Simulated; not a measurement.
**What do other settings change for liquid (K,Li)2CO3 at 900 K (108 atoms)?**

Density of this cell: 1.94 g/cm³. The cell holds 108 atoms: 18 C, 54 O, 14 K and 22 Li. Cell: a = 11.507 Å, b = 11.507 Å, c = 11.507 Å, α = 90.0°, β = 90.0°, γ = 90.0°. 14 K+, 22 Li+, 18 CO3 2- placed at random, at 1.94 g/cm³; overlaps pushed apart, then 10 ps at 1300 K with harmonic planar carbonate ions with charges +1 on C and -1 on O; Joung-Cheatham ions (J. Phys. Chem. B 112, 9020 (2008)); charges of ions scaled by 0.8. Snapshot after 20 ps at 900 K and fixed volume. The starting density is a measured one.

Geometry: as built.

Reference run: Kohn-Sham DFT, PBE, PAW (set soft_2), plane waves, cutoff 420 eV, Γ point, fixed occupations.

| Property | Result |
| --- | --- |
| r.m.s. force component | 2.162 eV/Å |
| pressure | 5.379 GPa |
| gap (highest filled to lowest empty level) | 2.521 eV |
| SCF cycles | 10 |
| time | 14 s on 8 threads of Arm Neoverse V1, shared host |

Variants, in no order:
A. functional HSE06
B. norm-conserving potentials (1240 eV)
C. functional RPBE
D. support functions medium
E. cutoff 200 eV

Q: Order the variants from the smallest to the largest r.m.s. change of the forces.

D, B, C, A, E.

| variant | Δ force, r.m.s. (meV/Å) | share of r.m.s. force (%) |
| --- | --- | --- |
| D. support functions medium | 5.37 | 0.248 |
| B. norm-conserving potentials (1240 eV) | 19.1 | 0.881 |
| C. functional RPBE | 113 | 5.22 |
| A. functional HSE06 | 429 | 19.9 |
| E. cutoff 200 eV | 652 | 30.1 |

[Hosts, paths, dates, database ids (printed as entryN), source tags and the programs' standing remarks are cut or masked in the printed files.]
